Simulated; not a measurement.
# Levels of theory for the phonons of CuSiO3 (Pmma), part 2 of 3

Wanted: the same phonon run on CuSiO3 (Pmma) at several levels of theory.

DFT PBEsol, scalar-relativistic, plane waves, PAW; PAW set soft_1 (the session's first sound run).

So far. Step 8 (The orders compared): The start carried on is the antiferromagnetic, q = (0.5, 0.5, 0.5) one. Step 10 (Relaxing to small forces for the phonons): The largest force component left is 0.95 meV/Å and the pressure is 0.000 GPa, within the tolerances set. The cell now holds 11.95 Å³/atom.

### Step 11. Phonons at this level, level PBEsol, PAW; PAW set soft 1

Phonons at the base level, against which the other rungs are read.

Contents of input.yaml:

```yaml
crystal:
  lattice:
    - [0.0, -2.846690939, -4.7768199948]
    - [0.0, -2.846690939, 4.7768199948]
    - [-8.7862916168, -2.846690939, 0.0]
  atoms:
    - { symbol: Si, position: [0.1809112562, 0.0690887438, 0.25] }
    - { symbol: Si, position: [0.6809112562, 0.5690887438, 0.25] }
    - { symbol: Si, position: [0.3189968994, 0.4310031026, 0.75] }
    - { symbol: Si, position: [0.8189968974, 0.9310031006, 0.75] }
    - { symbol: Cu, position: [0.4998377672, 5.85791e-05, 0.5001036537], spin: -0.68 }
    - { symbol: Cu, position: [-0.0001622695, 0.5000585886, 0.5001036809], spin: 0.68 }
    - { symbol: Cu, position: [0.2499414209, 0.7501622328, -0.0001036537], spin: -0.68 }
    - { symbol: Cu, position: [0.7499414114, 0.2501622695, -0.0001036809], spin: 0.68 }
    - { symbol: O, position: [0.1979838144, 0.897278867, 0.4047373649] }
    - { symbol: O, position: [0.6979837682, 0.3972788207, 0.4047373649] }
    - { symbol: O, position: [0.3022930806, 0.6026203584, 0.5950866162] }
    - { symbol: O, position: [0.8022930253, 0.1026203032, 0.5950866162] }
    - { symbol: O, position: [0.352721133, 0.0520161856, 0.0952626351] }
    - { symbol: O, position: [0.8527211793, 0.5520162318, 0.0952626351] }
    - { symbol: O, position: [0.1473796968, 0.4477069747, 0.9049133838] }
    - { symbol: O, position: [0.6473796416, 0.9477069194, 0.9049133838] }
    - { symbol: O, position: [0.1596542725, 0.0903457275, 0.75] }
    - { symbol: O, position: [0.6596542993, 0.5903457007, 0.75] }
    - { symbol: O, position: [0.8402807162, 0.9097192664, 0.2500000174] }
    - { symbol: O, position: [0.3402807336, 0.4097192838, 0.2499999826] }
kpoints:
  mp_grid: { grid: [8, 8, 8] }
hamiltonian:
  xc: pbesol
  pseudopotentials: { kind: paw, paw: { folder: soft_1 }, xc_functional: pbe }
scf:
  occupations: { method: gaussian, width: 0.02 }
output:
  eigenvalues: true
  populations: true
magnetization:
  spin_polarized: true
phonons:
  method: dfpt
  dielectric: true
  rigid_motions: translations
  raman: true
```

Run with:

```sh
dft run input.yaml --threads 16 --pin off --max-ram 61440MiB --backend cuda --events-out ev --progress --plain --runs-dir out
```

Wall time 5.7 min (1 × NVIDIA GB200 with 16 threads of Arm Neoverse V2, shared host); peak memory 35 GiB.

Numbers from this step:

| Property | Result |
| --- | --- |
| absolute magnetization | 3.482 μB |
| sum-rule residual before enforcement | 1.59e-4 eV/Å² |
| miss of the charge sum rule | 0.009102 e |
| estimated error of the dielectric tensor | 0.01628 |
| estimated error of the Born charges | 0.1137 e |
| highest optical mode at the zone centre (no LO-TO term) | 1025 cm⁻¹ |
| lowest optical zone-centre mode | 24.7 cm⁻¹ |
| mean high-frequency dielectric constant | 4.228 |
| largest Born charge (third of the trace) | 3.437 e |
| mean static dielectric constant | 6.739 |
| top of the zone-centre spectrum with the field | 1030 cm⁻¹ |

Without the LO-TO term. Patterns of degenerate modes are one choice out of their space. The modes at Γ (shares of kinetic energy by element, %); the lowest 24 and highest 6 of 60:

```
mode  frequency (cm⁻¹)  Si %  Cu %  O %
   1               0.0    20    46   34
   2               0.0    20    46   34
   3               0.0    20    46   34
   4              24.7     4    59   37
   5              92.5    10     0   90
   6              97.7    10     0   90
   7             103.4     0   100    0
   8             104.0     9     0   91
   9             104.3     0    99    0
  10             119.0     0    75   25
  11             132.7     7    84    9
  12             168.1    58     0   42
  13             190.2     1    77   21
  14             190.7     1    77   21
  15             214.5    15    29   56
  16             215.3     2    32   66
  17             215.5    15    30   55
  18             220.8    35     0   65
  19             236.2    44    33   23
  20             236.3    22     0   78
  21             288.9     1    49   50
  22             295.6     9    42   50
  23             297.3     9    41   50
  24             308.3     0     7   92
  55             888.1    36     0   63
  56             913.5    29     1   70
  57             913.8    29     1   70
  58             926.5    26     1   73
  59             942.9    22     0   78
  60            1024.8    38     0   62
```

Displacements in mode 4 (24.7 cm⁻¹), the largest set to 1:
```
Si1 -0.42  0.00  0.00
Si2 -0.42  0.00  0.00
Si3 -0.41  0.00  0.00
Si4 -0.41  0.00  0.00
Cu5  0.32  0.00 -1.00
Cu6  0.32  0.00 -1.00
Cu7  0.32  0.00  1.00
Cu8  0.32  0.00  1.00
O9   0.20  0.00 -0.92
O10  0.20  0.00 -0.92
O11  0.22  0.00 -0.94
O12  0.22  0.00 -0.94
O13  0.20  0.00  0.92
O14  0.20  0.00  0.92
O15  0.22  0.00  0.94
O16  0.22  0.00  0.94
```

Displacements in mode 47 (804.3 cm⁻¹), the largest set to 1:
```
Si1  0.00  0.00  0.00
Si2  0.00  0.00  0.00
Si3  0.00  1.00  0.00
Si4  0.00 -1.00  0.00
Cu5 -0.01  0.00  0.00
Cu6  0.01  0.00  0.00
Cu7  0.01  0.00  0.00
Cu8 -0.01  0.00  0.00
O9   0.00  0.03  0.00
O10  0.00 -0.03  0.00
O11  0.00 -0.16  0.00
O12  0.00  0.16  0.00
O13  0.00 -0.03  0.00
O14  0.00  0.03  0.00
O15  0.00 -0.16  0.00
O16  0.00  0.16  0.00
```

Optical modes at the zone centre, without and with the macroscopic field of the longitudinal modes; each column is sorted by frequency, so a row need not hold one and the same mode. Modes with and without the field, by row, the first 40 of 57 rows:

```
rank among optical modes  no field (cm⁻¹)  q along (1, 0, 0) (cm⁻¹)  q along (0, 1, 0) (cm⁻¹)  q along (0, 0, 1) (cm⁻¹)
                       1             24.7                      25.9                      24.7                      24.7
                       2             92.5                      92.5                      92.5                      92.5
                       3             97.7                      97.7                      97.7                      97.7
                       4            103.4                     103.4                     103.4                     103.4
                       5              104                       104                       104                       104
                       6            104.3                     104.3                     104.3                     104.3
                       7              119                       119                       119                       119
                       8            132.7                     132.7                     132.7                     137.9
                       9            168.1                     168.1                     168.1                     168.1
                      10            190.2                     190.2                     190.2                     190.2
                      11            190.7                     190.7                     190.7                     190.7
                      12            214.5                     214.5                     214.5                     214.5
                      13            215.3                     215.5                     215.3                     215.3
                      14            215.5                     220.8                     215.5                     215.5
                      15            220.8                     222.5                     220.8                     220.8
                      16            236.2                     236.2                     236.3                     236.2
                      17            236.3                     236.3                     236.7                     236.3
                      18            288.9                     295.6                     288.9                     288.9
                      19            295.6                     297.3                     295.6                     295.6
                      20            297.3                     308.3                     297.3                     297.3
                      21            308.3                     308.6                     308.3                     308.3
                      22            308.6                     316.7                     308.6                     308.6
                      23            316.7                     318.3                     316.7                     326.4
                      24            326.6                     326.6                     326.6                     337.5
                      25            346.8                     346.8                     346.8                     354.6
                      26            372.5                     372.5                     372.5                     372.5
                      27            372.9                     372.9                     372.9                     372.9
                      28            378.1                     378.1                     378.1                     378.1
                      29              379                       379                       379                       379
                      30            419.8                     419.8                     419.8                     419.8
                      31            455.6                     455.6                     455.6                     455.6
                      32            455.8                     455.8                     455.8                     455.8
                      33            463.1                     463.1                     463.1                     463.1
                      34            510.7                     525.4                     510.7                     510.7
                      35            535.2                     535.3                     535.2                     535.2
                      36            560.3                     560.3                     560.3                     560.3
                      37            561.2                     561.2                     561.2                     561.2
                      38            561.4                     561.4                     561.4                     561.4
                      39            579.8                     579.8                     608.8                     579.8
                      40            608.8                     608.8                     609.4                     608.8
```

High-frequency dielectric tensor:

```
3.85 0.00 0.00
0.00 5.57 0.00
0.00 0.00 3.26
```

Born charge (rows field, columns displacement) (e), principal values of the symmetric part by kind of site:

```
atom  atoms with these values    low  middle   high   mean
 Si1                        2   2.70    3.44   3.71   3.28
 Si3                        2   2.69    3.44   4.19   3.44
 Cu5                        4   0.99    1.84   2.19   1.67
  O9                        4  -2.28   -1.52  -0.84  -1.55
 O11                        4  -2.54   -1.52  -0.84  -1.63
 O17                        2  -2.58   -1.57  -1.48  -1.88
 O19                        2  -2.59   -1.58  -1.32  -1.83
```

In full for O9:

```
-1.87  0.00 -0.76
 0.00 -1.52  0.00
-0.54  0.00 -1.25
```

Transverse modes. Infrared lines, with heights relative to the strongest:

```
position (cm⁻¹)  lines merged  relative intensity
            133             1                 0.8
            215             1                 2.9
            236             2                 0.2
            289             1                  10
            317             1                 7.8
            327             1                 0.1
            347             1                 0.8
            511             1                 8.6
            580             1                  44
            692             1                  13
            860             1                 3.7
            861             1                  65
            888             1                 100
            926             1                  41
           1025             1                 0.5
```

Activity x (w_L - w)^4 (n + 1)/w, 532 nm, 300 K; the tensors are static ones, while 532 nm light lies above the computed direct gap, where resonance would change the heights; modes without the macroscopic field alone. Lines of the Raman spectrum (strongest = 100):

```csv
position (cm⁻¹),lines merged,relative intensity
25,1,7.0
104,2,0.3
119,1,0.1
133,1,2.0
168,1,1.2
221,1,24
236,2,15
317,1,4.8
327,1,5.6
347,1,4.0
420,1,13
463,1,5.5
560,1,0.1
687,1,8.1
692,1,0.1
926,1,0.3
943,1,100
1025,1,8.7
```

Acoustic zeros apart, the lowest mode solved is real, 24.7 cm⁻¹.

### Step 12. Relaxation at the next level, U eff Cu: 4.0 eV, level PBEsol+U, PAW; PAW set soft 1

A Hubbard U localises the open shell, which can open a gap and change the screening of the modes. The cell is relaxed at this level first, starting from the base cell; the level goes from PBEsol, PAW; PAW set soft_1 to PBEsol+U, PAW; PAW set soft_1.

This step: DFT PBEsol+U, scalar-relativistic, plane waves, PAW; PAW set soft_1.

Edit input.yaml of step 11 so:

```diff
@@ -30,2 +30,5 @@
   xc: pbesol
+  hubbard:
+    sites: [{ species: Cu, l: d, u_eff: 4.0 }]
+    projectors: ortho-atomic
   pseudopotentials: { kind: paw, paw: { folder: soft_1 }, xc_functional: pbe }
@@ -34,2 +37,4 @@
 output:
+  forces: true
+  stress: true
   eigenvalues: true
@@ -38,6 +43,6 @@
   spin_polarized: true
-phonons:
-  method: dfpt
-  dielectric: true
-  rigid_motions: translations
-  raman: true
+relax:
+  adjacent_minimum: "off"
+  f_tol: 0.001
+  max_steps: 60
+  cell: { stress_tol: 0.01 }
```

Elapsed: 41 s, on 1 × NVIDIA GB200 with 16 threads; peak memory 2.6 GiB.

The steps of the relaxation:

```csv
step,energy less that of the first step (eV),largest force component (eV/Å),pressure (GPa),volume (Å³)
1,0.0000,0.1744,0.21,238.95
2,-0.0108,0.1183,0.18,237.40
3,-0.0143,0.0323,-0.03,237.17
4,-0.0156,0.0189,0.01,236.78
5,-0.0163,0.0049,0.00,236.57
6,-0.0164,0.0063,0.01,236.53
7,-0.0164,0.0032,-0.01,236.53
8,-0.0165,0.0013,0.01,236.52
9,-0.0164,0.0001,0.00,236.53
10,-0.0102,0.0002,-0.04,236.53
11,-0.0120,0.0114,0.02,235.86
12,-0.0114,0.0004,0.00,236.10
13,-0.0102,0.0004,0.00,236.10
```

The log counts 2 steps on a newly chosen plane-wave basis, not all of them marked here; energy and pressure can jump at such steps.

The run keeps the 4 symmetry operations that it works with, so distortions that break them were not tested.

| cell as run | before | after | change |
| --- | --- | --- | --- |
| a (Å) | 5.561 | 5.536 | -0.4 % |
| b (Å) | 5.561 | 5.536 | -0.4 % |
| c (Å) | 9.236 | 9.191 | -0.5 % |
| α (°) | 80.92 | 80.86 | -0.1 % |
| β (°) | 80.92 | 80.86 | -0.1 % |
| γ (°) | 118.42 | 118.19 | -0.2 % |
| volume (Å³/atom) | 11.95 | 11.81 | -1.2 % |

The atoms that moved most (Å, as changes of fractional coordinates times the final cell):

```
atom     dx     dy      dz  length
 O17  0.000  0.000  -0.042   0.042
 O18  0.000  0.000  -0.042   0.042
 O20  0.000  0.000   0.042   0.042
 O19  0.000  0.000   0.042   0.042
 Si3  0.000  0.000  -0.032   0.032
 Si4  0.000  0.000  -0.032   0.032
 Si1  0.000  0.000   0.031   0.031
 Si2  0.000  0.000   0.031   0.031
```

This step gave:

- absolute magnetization: 3.628 μB
- pressure: -0.004413 GPa
- gap on the k-mesh: 1.787 eV
- volume per atom: 11.81 Å³
- gap by spin: 1.787, 1.787 eV
- direct gap on mesh: 1.860 eV

The volume is 11.81 Å³/atom, -1.2 % against the base level.

### Step 13. Phonons at this level, level PBEsol+U, PAW; PAW set soft 1, U eff Cu: 4.0 eV

Phonons at this level's own cell.

Contents of input.yaml:

```yaml
crystal:
  lattice:
    - [0.0, -2.8434752988, -4.7500333641]
    - [0.0, -2.8434752988, 4.7500333641]
    - [-8.7403282743, -2.8434752988, 0.0]
  atoms:
    - { symbol: Si, position: [0.17762953, 0.07237047, 0.25] }
    - { symbol: Si, position: [0.67762953, 0.57237047, 0.25] }
    - { symbol: Si, position: [0.32231603, 0.4276839945, 0.75] }
    - { symbol: Si, position: [0.8223160055, 0.92768397, 0.75] }
    - { symbol: Cu, position: [0.4999098797, 2.86198e-05, 0.5000615006], spin: -0.72 }
    - { symbol: Cu, position: [-8.98991e-05, 0.5000285866, 0.5000613125], spin: 0.72 }
    - { symbol: Cu, position: [0.2499713802, 0.7500901203, -6.15006e-05], spin: -0.72 }
    - { symbol: Cu, position: [0.7499714134, 0.2500898991, -6.13125e-05], spin: 0.72 }
    - { symbol: O, position: [0.1948560396, 0.8999801218, 0.405163721] }
    - { symbol: O, position: [0.6948561571, 0.3999802394, 0.405163721] }
    - { symbol: O, position: [0.305300104, 0.5999655917, 0.5947344359] }
    - { symbol: O, position: [0.8052999724, 0.0999654601, 0.5947344359] }
    - { symbol: O, position: [0.3500198782, 0.0551439604, 0.094836279] }
    - { symbol: O, position: [0.8500197606, 0.5551438429, 0.094836279] }
    - { symbol: O, position: [0.1500345399, 0.4447000276, 0.9052655641] }
    - { symbol: O, position: [0.6500344083, 0.944699896, 0.9052655641] }
    - { symbol: O, position: [0.1641038249, 0.0858961751, 0.75] }
    - { symbol: O, position: [0.6641038369, 0.5858961631, 0.75] }
    - { symbol: O, position: [0.8358588083, 0.9141411997, 0.249999992] }
    - { symbol: O, position: [0.3358588003, 0.4141411917, 0.250000008] }
kpoints:
  mp_grid: { grid: [8, 8, 8] }
hamiltonian:
  xc: pbesol
  hubbard:
    sites: [{ species: Cu, l: d, u_eff: 4.0 }]
    projectors: ortho-atomic
  pseudopotentials: { kind: paw, paw: { folder: soft_1 }, xc_functional: pbe }
scf:
  occupations: { method: gaussian, width: 0.02 }
  convergence: { dr2_threshold: 1.0e-10 }
output:
  eigenvalues: true
  populations: true
magnetization:
  spin_polarized: true
phonons:
  method: dfpt
  dielectric: true
  rigid_motions: translations
```

The job ended after 5.3 min (1 × NVIDIA GB200 with 16 threads; peak memory 40 GiB; 53 min of CPU time).

Without the LO-TO term. Patterns of degenerate modes are one choice out of their space. Modes at Γ, with each element's share of the kinetic energy; the lowest 24 and highest 6 of 60:

```
mode  frequency (cm⁻¹)  Si %  Cu %  O %
   1               0.0    20    46   34
   2               0.0    20    46   34
   3               0.0    20    46   34
   4              20.6     4    60   36
   5              88.1    10     0   90
   6              91.3    10     0   90
   7              99.4     0    99    1
   8             100.0     0    99    1
   9             109.8    10     0   90
  10             118.5     0    75   25
  11             129.8     6    84    9
  12             169.5    58     0   42
  13             194.2     1    78   21
  14             194.4     1    78   21
  15             209.6     2    31   67
  16             225.1    16    25   59
  17             225.7    36     0   64
  18             225.8    16    26   58
  19             235.9    44    33   23
  20             240.5    22     0   78
  21             298.3     1    48   52
  22             305.1     8    45   47
  23             306.0     8    44   47
  24             314.2     0     8   92
  55             903.6    36     0   64
  56             924.7    29     1   70
  57             924.9    30     1   70
  58             941.6    25     1   74
  59             954.8    22     0   78
  60            1049.4    38     0   62
```

The highest optical mode at the zone centre (no LO-TO term) is 1049.4 cm⁻¹, +24.6 cm⁻¹ against the base run, at a volume -1.2 % from the base. Acoustic zeros apart, the lowest mode solved is real, 20.6 cm⁻¹.

(Part 2 of 3 ends here.)

[Logs are printed without paths, hosts, clocks, repeated set-up lines and the standing remarks that a program may print on its own settings, such as how far it seeks lower states.]

[Hosts, paths, dates, database ids (printed as entryN), source tags and the programs' standing remarks are cut or masked in the printed files.]
